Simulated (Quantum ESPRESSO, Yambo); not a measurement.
# Excitons of RbCl (Fm-3m) on ever denser meshes, part 2 of 4

How far does the k mesh set the exciton binding of RbCl (Fm-3m)?

Quantum ESPRESSO 7.5 and Yambo 5.3.0; PBE and many-body steps on it, plane waves. Known limits of the many-body steps: not at the basis limit; no spin-orbit coupling; bindings not settled in the k mesh.

So far. Step 4 (Screening and self-energy, 4×4×4 mesh, 169 bands …): The gap on the mesh goes from 5.00 eV to 7.81 eV, a correction of +2.81 eV. Step 5 (Empty states on the mesh, 4×4×4 mesh, 24 bands): On this mesh the gap is 5.003 eV.

### 7. Excitons

Light makes an electron and a hole together. The Bethe-Salpeter equation adds their screened attraction and their exchange, in a window of bands around the gap.

This step: Bethe-Salpeter equation on PBE with a scissors shift, plane waves, norm-conserving pseudopotentials.

File bse3.in:

```
optics
bss
bse
em1s
dipoles
rim_cut
RandQpts= 1000000
RandGvec= 1 RL
Chimod= "HARTREE"
BSKmod= "SEX"
BSEmod= "resonant"
BSSmod= "d"
BSENGexx= 20 Ry
BSENGBlk= 4 Ry
% BSEQptR
 1 | 1 |
%
% BSEBands
 6 | 12 |
%
% BEnRange
 0 | 10 | eV
%
% BDmRange
 0.1 | 0.1 | eV
%
BEnSteps= 101
% BLongDir
 1 | 0 | 0 |
%
% BndsRnXs
 2 | 24 |
%
NGsBlkXs= 4 Ry
% LongDrXs
 1 | 1 | 1 |
%
% KfnQP_E
 2.806 | 1.0 | 1.0 |
%
WRbsWF
FFTGvecs= 30 Ry
```

Command:

```sh
$ OMP_NUM_THREADS=1 mpirun -n 4 yambo -F bse3.in -J bse3 -C bse3 > bse3.log
```

The log of the run:

```text
 Yambo, version 5.3.0

 [02] CORE Variables Setup
 =========================

  [... cell, symmetries and grids as in the set-up ...]

  [02.05] Energies & Occupations
  ==============================

  [X] === General ===
  [X] Electronic Temperature                        :  0.000000  0.000000 [eV K]
  [X] Bosonic    Temperature                        :  0.000000  0.000000 [eV K]
  [X] Finite Temperature mode                       : no
  [X] El. density                                   :  0.22475E+24 [cm-3]
  [X] Fermi Level                                   :  1.059426 [eV]

  [X] === Gaps and Widths ===
  [X] Conduction Band Min                           :  5.002749 [eV]
  [X] Valence Band Max                              :  0.000000 [eV]
  [X] Filled Bands                                  :   8
  [X] Empty Bands                                   :   9  24
  [X] Direct Gap                                    :  5.002749 [eV]
  [X] Direct Gap localized at k                     :  1
  [X] Indirect Gap                                  :  5.002749 [eV]
  [X] Indirect Gap between kpts                     :  1  1
  [X] Last valence band width                       :  0.337910 [eV]
  [X] 1st conduction band width                     :  2.744407 [eV]

 [03] Transferred momenta grid and indexing
 ==========================================

 [BZ sampling] Q-grid is User defined and/or read from the database

 IBZ Q-points                                      :   8
 BZ  Q-points                                      :   64

 K/Q-points units:
 rlu = crystal or reduced units; cc = cartesian coordinates; iku = interal k-units

 Q [1]          [rlu]:  0.000000  0.000000  0.000000
 Q [2]          [rlu]: -0.83742E-17 -0.83742E-17  0.25000
 Q [3]          [rlu]:  0.16748E-16  0.16748E-16 -0.50000
 Q [4]          [rlu]: -0.99171E-17  0.25000      0.25000
 Q [5]          [rlu]: -0.11035E-16  0.25000      0.50000
 Q [6]          [rlu]:  0.16157E-16  0.25000     -0.25000
 Q [7]          [rlu]:  0.19834E-16 -0.50000     -0.50000
 Q [8]          [rlu]:  0.250000 -0.500000 -0.250000

  [03.01] X + BSE indexes
  =======================

   [03.01.01] Sigma indexes
   ========================

 [04] Coloumb potential Random Integration (RIM)
 ===============================================

  [04.01] RIM initialization
  ==========================

  * Diagonal components only detected *

  8 x (sBL volume)        :  0.064541 [a.u.]
  sBZ random points       :  1000000
  Points outside the sBZ  :   7968281
  RL volume               :  0.516325 [a.u.]
  Integrated volume       :  0.518381 [a.u.]

  [04.02] RIM integrals
  =====================

  Gamma point sphere radius             :  0.072760 [a.u.]
  Points outside the sphere             :   800476
  [Int_sBZ(q=0) 1/q^2]*(Vol_sBZ)^(-1/3) =:  7.776341
                                 should be <:  7.795600

  Summary of Coulomb integrals for non-metallic bands |Q|[au] RIM/Bare

  Q [1] 0.100000E-4 0.997530 * Q [2] 0.218838 1.068930
  Q [4] 0.252692 1.066842 * Q [6] 0.357360 1.029370
  Q [5] 0.419042 1.022832 * Q [3] 0.437675 1.020347
  Q [7] 0.505384 1.017473 * Q [8] 0.565036 1.014532

 [WARNING] [BS] User bands 6-12 break level degeneracy

 [05] External/Internal QP corrections
 =====================================

 [QP_apply] Action to be applied: USER defined scissor

  [05.01]  QP corrections report
  ==============================

  [K+QP] === General ===
  [K+QP] Electronic Temperature                     :  0.000000  0.000000 [eV K]
  [K+QP] Bosonic    Temperature                     :  0.000000  0.000000 [eV K]
  [K+QP] Finite Temperature mode                    : no
  [K+QP] El. density                                :  0.22475E+24 [cm-3]
  [K+QP] Fermi Level                                :  0.000000 [eV]

  [K+QP] === Gaps and Widths ===
  [K+QP] Conduction Band Min                        :  7.808749 [eV]
  [K+QP] Valence Band Max                           :  0.000000 [eV]
  [K+QP] Filled Bands                               :   8
  [K+QP] Empty Bands                                :   9  24
  [K+QP] Direct Gap                                 :  7.808749 [eV]
  [K+QP] Direct Gap localized at k                  :  1
  [K+QP] Indirect Gap                               :  7.808749 [eV]
  [K+QP] Indirect Gap between kpts                  :  1  1
  [K+QP] Last valence band width                    :  0.337910 [eV]
  [K+QP] 1st conduction band width                  :  2.744407 [eV]

  [coarse-grid] Minimum Bare Gap        [ev]:  5.002749
  [coarse-grid] Minimum Gap Correction  [ev]:  2.806000

  Eqp @ K [1]
   -23.9282     -11.9993     -7.97187     -7.97187     -7.97187    -0.150576E-6 -0.137808E-6   0.00000
    7.80875  10.79323  10.79323  10.79323  11.76493  11.76493  14.89773  19.57004
  Eqp @ K [2]
  -23.92027 -12.03092  -7.97803  -7.97803  -7.95840  -0.47872  -0.17515  -0.17515
    9.07142  10.57201  11.55033  11.55033  12.63349  12.63349  16.45762  17.29427
  Eqp @ K [3]
  -23.91227 -12.06221  -7.98406  -7.98406  -7.94545  -0.86098  -0.33791  -0.33791
   10.55316  10.78742  12.96587  12.96587  14.10560  14.10560  14.85262  14.91206
  Eqp @ K [4]
[...]
Eqp @ K [5]
[...]
9.89524  10.75361  12.64019  13.04435  13.26232  13.81973  14.50720  15.16984
  [... 2 further k-points ...]
  Eqp @ K [8]
  -23.90761 -11.98432  -8.15145  -8.15145  -7.95987  -0.44083  -0.23771  -0.23771
   10.47625  10.47625  12.14251  12.17343  14.33683  14.57841  15.03573  15.48985

 [06] Dipoles
 ============

  [06.01] Setup: observables and procedures
  =========================================

  [WARNING] [r,Vnl^pseudo] included in position and velocity dipoles.

  [WARNING] In case H contains other non local terms, these are neglected

 [07] Static Dielectric Matrix
 =============================

 [WR./bse3//ndb.em1s]------------------------------------------------------------
  Brillouin Zone Q/K grids (IBZ/BZ)                :    8   64    8   64
  RL vectors                                       :  1411 [WF]
  Coulomb cutoff potential                         : none
  Electronic Temperature                           :  0.000000 [K]
  Bosonic    Temperature                           :  0.000000 [K]
  Static diel. fun.  energies                      : Perdew, Burke & Ernzerhof(X)+Perdew, Burke & Ernzerhof(C)
  wavefunctions                                    : Perdew, Burke & Ernzerhof(X)+Perdew, Burke & Ernzerhof(C)
  Global Gauge                                     : length
  X matrix size                                    :   65
  X band range                                     :   2  24
  X e/h energy range                               : -1.000000 -1.000000 [eV]
  X Time ordering                                  : T
  X Hxc Kernel                                     : HARTREE
  X Drude frequency                                :  0.000000  0.000000
  X poles                                          :  100.0000 [o/o]
  RL vectors in the sum                            :  1411
  [r,Vnl] included                                 : yes
  Field direction                                  :  0.577350E-5  0.577350E-5  0.577350E-5
  BZ energy Double Grid                            : no
  BZ energy DbGd points                            : 0
  BZ Q point size factor                           : -1.000000
  X Optical Averaged directions                    : none

 [08] Bethe Salpeter Equation driver
 ===================================

  [08.01] Bethe Salpeter Equation @q1
  ===================================

   [08.01.01] Transition pre-analysis @q1
   ======================================

   [08.01.02] Transition Groups build-up @q1
   =========================================

   [BSK] Transition groups (total):  16
   [BSK] Size (resonant):   768
   [BSK]         (total):   768
   [BSK] N. of matrices :  1

   [08.01.03] Loading Dipoles @q1
   ==============================

   [08.01.04] Independent Particles properties @q1
   ===============================================

   ==========================================================

   [BSE] Exchange components :   749
   [BSE] Correlation components :   65  283

    [08.01.05.01] Screened interaction header I/O
    =============================================

    [08.01.05.02] Main kernel loop
    ==============================

    [08.01.05.03] Wave-Function Phases
    ==================================

    [BSE] WF phases found       :  52.67857 [o/o]

   [08.01.06] BSE solver(s) @q1
   ============================

   [08.01.07] Diago Solver @q1
   ===========================

 [11] Game Over & Game summary
```

This step gave:

| Property | Result |
| --- | --- |
| transitions in the window | 768 |
| direct gap of the transition levels | 7.809 eV |
| lowest state | 6.605 eV |
| first strong exciton (over a fiftieth of the strongest listed) | 6.605 eV |
| binding of the lowest state below the direct gap | 1.204 eV |
| Coulomb term of one mesh cell | 1.135 eV |

The binding is 1.1 times the screened Coulomb term of one mesh cell (1.13 eV), so it is not shown settled.

The lowest state lies at 6.605 eV, 1.204 eV under the direct gap.

Lines within 3 meV are set at the lowest of them, and the highest group, which the list may cut short, is left out. Lines of the exciton spectrum (strongest = 100):

```tsv
position (eV)	lines merged	strength, relative
6.605	3	77
7.494	3	100
7.756	3	0.0
7.888	3	34
7.960	4	0.0
7.964	1	0.0
7.988	1	0.0
8.038	3	0.0
8.073	2	0.0
```

The ε₂ has structure finer than the step of the table below, so its rows give means over 0.5 eV, whole bins alone (the curve runs from 0 to 10 eV). Peaks (eV: height): BSE 6.60: 5.55, 7.50: 7.32, 7.90: 2.89, 8.50: 2.11, 9.90: 1.85; no electron-hole interaction 7.80: 0.681, 9.20: 3.67.

Field along x; broadening 0.1 eV; transition window only. Limits: finite bands, cutoff and mesh; no spin-orbit coupling; exciton not shown settled in the k mesh. Table of ε₂ by photon energy; means over each step:

```tsv
photon energy (eV)	BSE	no electron-hole interaction
0.5	0.00518	0.00294
1.0	0.00596	0.00326
1.5	0.00694	0.00363
2.0	0.00821	0.00407
2.5	0.00987	0.00459
3.0	0.0121	0.00523
3.5	0.0154	0.00603
4.0	0.0202	0.00702
4.5	0.0282	0.00831
5.0	0.0431	0.0100
5.5	0.0784	0.0124
6.0	0.232	0.0160
6.5	2.50	0.0219
7.0	1.01	0.0352
7.5	3.71	0.159
8.0	1.59	0.287
8.5	1.38	0.158
9.0	1.20	1.42
9.5	1.20	1.56
```

The program warns that the window of bands cuts a degenerate level, which breaks the symmetry of states and spectrum.

### 8. Triplet (no exchange term)

bse4.in, as its differences from bse3.in of step 7:

```diff
@@ -12,3 +12,3 @@
 BSSmod= "d"
-BSENGexx= 20 Ry
+BSENGexx= 1 RL
 BSENGBlk= 4 Ry
```

Command:

```sh
$ OMP_NUM_THREADS=1 mpirun -n 4 yambo -F bse4.in -J bse4,bse3_W -C bse4 > bse4.log
```

The log of the run:

```text
 Yambo, version 5.3.0

 [02] CORE Variables Setup
 =========================

  [... cell, symmetries and grids as in the set-up ...]

  [02.05] Energies & Occupations
  ==============================

  [X] === General ===
  [X] Electronic Temperature                        :  0.000000  0.000000 [eV K]
  [X] Bosonic    Temperature                        :  0.000000  0.000000 [eV K]
  [X] Finite Temperature mode                       : no
  [X] El. density                                   :  0.22475E+24 [cm-3]
  [X] Fermi Level                                   :  1.059426 [eV]

  [X] === Gaps and Widths ===
  [X] Conduction Band Min                           :  5.002749 [eV]
  [X] Valence Band Max                              :  0.000000 [eV]
  [X] Filled Bands                                  :   8
  [X] Empty Bands                                   :   9  24
  [X] Direct Gap                                    :  5.002749 [eV]
  [X] Direct Gap localized at k                     :  1
  [X] Indirect Gap                                  :  5.002749 [eV]
  [X] Indirect Gap between kpts                     :  1  1
  [X] Last valence band width                       :  0.337910 [eV]
  [X] 1st conduction band width                     :  2.744407 [eV]

 [03] Transferred momenta grid and indexing
 ==========================================

 IBZ Q-points                                      :   8
 BZ  Q-points                                      :   64

 K/Q-points units:
 rlu = crystal or reduced units; cc = cartesian coordinates; iku = interal k-units

 Q [1]          [rlu]:  0.000000  0.000000  0.000000
 Q [2]          [rlu]: -0.83742E-17 -0.83742E-17  0.25000
 Q [3]          [rlu]:  0.16748E-16  0.16748E-16 -0.50000
[...]
[K+QP] === Gaps and Widths ===
  [K+QP] Conduction Band Min                        :  7.808749 [eV]
  [K+QP] Valence Band Max                           :  0.000000 [eV]
  [K+QP] Filled Bands                               :   8
  [K+QP] Empty Bands                                :   9  24
  [K+QP] Direct Gap                                 :  7.808749 [eV]
  [K+QP] Direct Gap localized at k                  :  1
  [K+QP] Indirect Gap                               :  7.808749 [eV]
  [K+QP] Indirect Gap between kpts                  :  1  1
  [K+QP] Last valence band width                    :  0.337910 [eV]
  [K+QP] 1st conduction band width                  :  2.744407 [eV]

  [coarse-grid] Minimum Bare Gap        [ev]:  5.002749
  [coarse-grid] Minimum Gap Correction  [ev]:  2.806000

  Eqp @ K [1]
   -23.9282     -11.9993     -7.97187     -7.97187     -7.97187    -0.150576E-6 -0.137808E-6   0.00000
    7.80875  10.79323  10.79323  10.79323  11.76493  11.76493  14.89773  19.57004
  Eqp @ K [2]
  -23.92027 -12.03092  -7.97803  -7.97803  -7.95840  -0.47872  -0.17515  -0.17515
[...]
Eqp @ K [3]
[...]
Eqp @ K [4]
[...]
Eqp @ K [5]
[...]
[... 2 further k-points ...]
  Eqp @ K [8]
  -23.90761 -11.98432  -8.15145  -8.15145  -7.95987  -0.44083  -0.23771  -0.23771
   10.47625  10.47625  12.14251  12.17343  14.33683  14.57841  15.03573  15.48985

 [06] Dipoles
 ============

  [06.01] Setup: observables and procedures
  =========================================

  [WARNING] [r,Vnl^pseudo] included in position and velocity dipoles.

  [WARNING] In case H contains other non local terms, these are neglected

 [07] Static Dielectric Matrix
 =============================

    [08.01.05.02] Main kernel loop
    ==============================

    [08.01.05.03] Wave-Function Phases
    ==================================

    [BSE] WF phases found       :  52.67857 [o/o]

   [08.01.06] BSE solver(s) @q1
   ============================

   [08.01.07] Diago Solver @q1
   ===========================

 [11] Game Over & Game summary
```

The lowest triplet lies at 6.509 eV; without spin-orbit coupling triplets are dark, so no spectrum is read.

The program warns that the window of bands cuts a degenerate level, which breaks the symmetry of states and spectrum.

### 9. Empty states on the mesh, 6×6×6 mesh, 24 bands

This step: Quantum ESPRESSO 7.5; DFT, PBE, plane waves, norm-conserving pseudopotentials.

File pw.in:

```
&control
  calculation = 'nscf'
  prefix = 'x'
  outdir = 'o'
  pseudo_dir = 'pseudo'
/
&system
  ibrav = 0
  nat = 2
  ntyp = 2
  ecutwfc = 50.0
  nbnd = 24
  force_symmorphic = .true.
/
&electrons
  conv_thr = 1e-9
  electron_maxstep = 80
  diago_full_acc = .true.
  diago_thr_init = 5e-6
/
ATOMIC_SPECIES
  Rb 85.468 Rb.upf
  Cl 35.45 Cl.upf
CELL_PARAMETERS angstrom
  -0.0000000000 3.2895000000 3.2895000000
  3.2895000000 -0.0000000000 3.2895000000
  3.2895000000 3.2895000000 -0.0000000000
ATOMIC_POSITIONS crystal
  Rb 0.0000000000 0.0000000000 0.0000000000
  Cl 0.5000000000 0.5000000000 0.5000000000
K_POINTS automatic
  6 6 6 0 0 0
```

Command:

```sh
$ OMP_NUM_THREADS=1 mpirun -n 4 pw.x -nk 4 -in pw.in > pw.out
```

The log of the run:

```text
[banner, memory and clock lines left out]
Program PWSCF v.7.5 starts

     Atomic positions and unit cell read from directory:
     o/x.save/

     Message from routine setup:
     using ibrav=0 with symmetry is DISCOURAGED, use correct ibrav instead

     G-vector sticks info

     bravais-lattice index     =            0
     lattice parameter (alat)  =       8.7911  a.u.
     unit-cell volume          =     480.4147 (a.u.)^3
     number of atoms/cell      =            2
     number of atomic types    =            2
     number of electrons       =        16.00
[...]
6.0622   9.0467   9.0467   9.0467  10.0184  10.0184  13.1512  17.8235
    17.8235  17.8235  19.2778  19.2779  19.2779  20.7039  20.7040  20.7040

          k = 0.1179 0.1179-0.1179 (  2836 PWs)   bands (ev):

[...]
k = 0.2357 0.2357-0.2357 (  2872 PWs)   bands (ev):

[...]
8.0194   8.8736  10.3417  10.3417  11.4529  11.4529  13.8917  14.6398
    14.6398  16.2205  16.3241  16.3241  17.2153  20.9053  21.3218  21.3218

          k =-0.3536-0.3536 0.3536 (  2884 PWs)   bands (ev):

     [... further k-points ...]

     highest occupied, lowest unoccupied level (ev):     1.0594    6.0622

     XML data file, pseudopotentials, collected wavefunctions
```

Elapsed: 2.9 s, on 4 MPI ranks; peak memory 0.22 GiB; 11 s of CPU time.

This step gave:

```
gap                                                           : 5.003 eV
k of the valence top                                          : 0, 0, 0
k of the conduction bottom                                    : 0, 0, 0
least direct gap                                              : 5.003 eV
k points computed                                             : 16
lowest point of the top converged band, above the valence top : 18.98 eV
```

On this mesh the gap is 5.003 eV.

### 10. Conversion and set-up

This step: Yambo 5.3.0; conversion and set-up on PBE, plane waves, norm-conserving pseudopotentials.

Command:

```sh
$ (cd o/x.save; p2y > p2y.log; mv SAVE ../..); yambo > setup.log
```

The log of the run:

```text
 Yambo, version 5.3.0

 [02] CORE Variables Setup
 =========================

  [02.01] Unit cells
  ==================

  Cell kind             :  FCC
  Atoms in the cell     :  Rb  Cl
  number of Rb atoms    :  1
  number of Cl atoms    :  1

  List of atomic masses
  Mass of Rb    :  85.46800
  Mass of Cl    :  35.45000

  List of atomic coordinates    : [cc]
  Rb1       :  0.000000  0.000000  0.000000  order 1
  Cl1       :  6.216254  6.216254  6.216254  order 2

  Alat factors          :  6.216254  6.216254  6.216254 [a.u.]
  Direct lattice volume :  480.4147 [a.u.]
[...]
Q [ 1]         [rlu]:  0.000000  0.000000  0.000000
 Q [ 2]         [rlu]: -0.12525E-17 -0.12525E-17  0.16667
 Q [ 3]         [rlu]: -0.25050E-17 -0.25050E-17  0.33333
[...]
Q [ 8]         [rlu]:  0.71668E-16  0.16667     -0.33333
 Q [ 9]         [rlu]:  0.25050E-17  0.16667     -0.16667
 Q [10]         [rlu]: -0.40683E-16  0.33333      0.33333
     [... 4 further rows ...]
 Q [15]         [rlu]:  0.166667  0.333333 -0.333333
 Q [16]         [rlu]:  0.166667 -0.500000 -0.333333

  [03.01] X indexes
  =================

   [03.01.01] Sigma indexes
   ========================

 [06] Game Over & Game summary
```

(Part 2 of 4 ends here.)

[Paths, hosts, dates, memory and timing lines, banners, echoed tables and standing remarks are left out of the program output.]

[Logs are printed without paths, hosts, clocks, repeated set-up lines and the standing remarks that a program may print on its own settings, such as how far it seeks lower states.]

[Runs of the session that timed out or met a known fault of the program may be left out.]

[Hosts, paths, dates, database ids (printed as entryN), source tags and the programs' standing remarks are cut or masked in the printed files.]
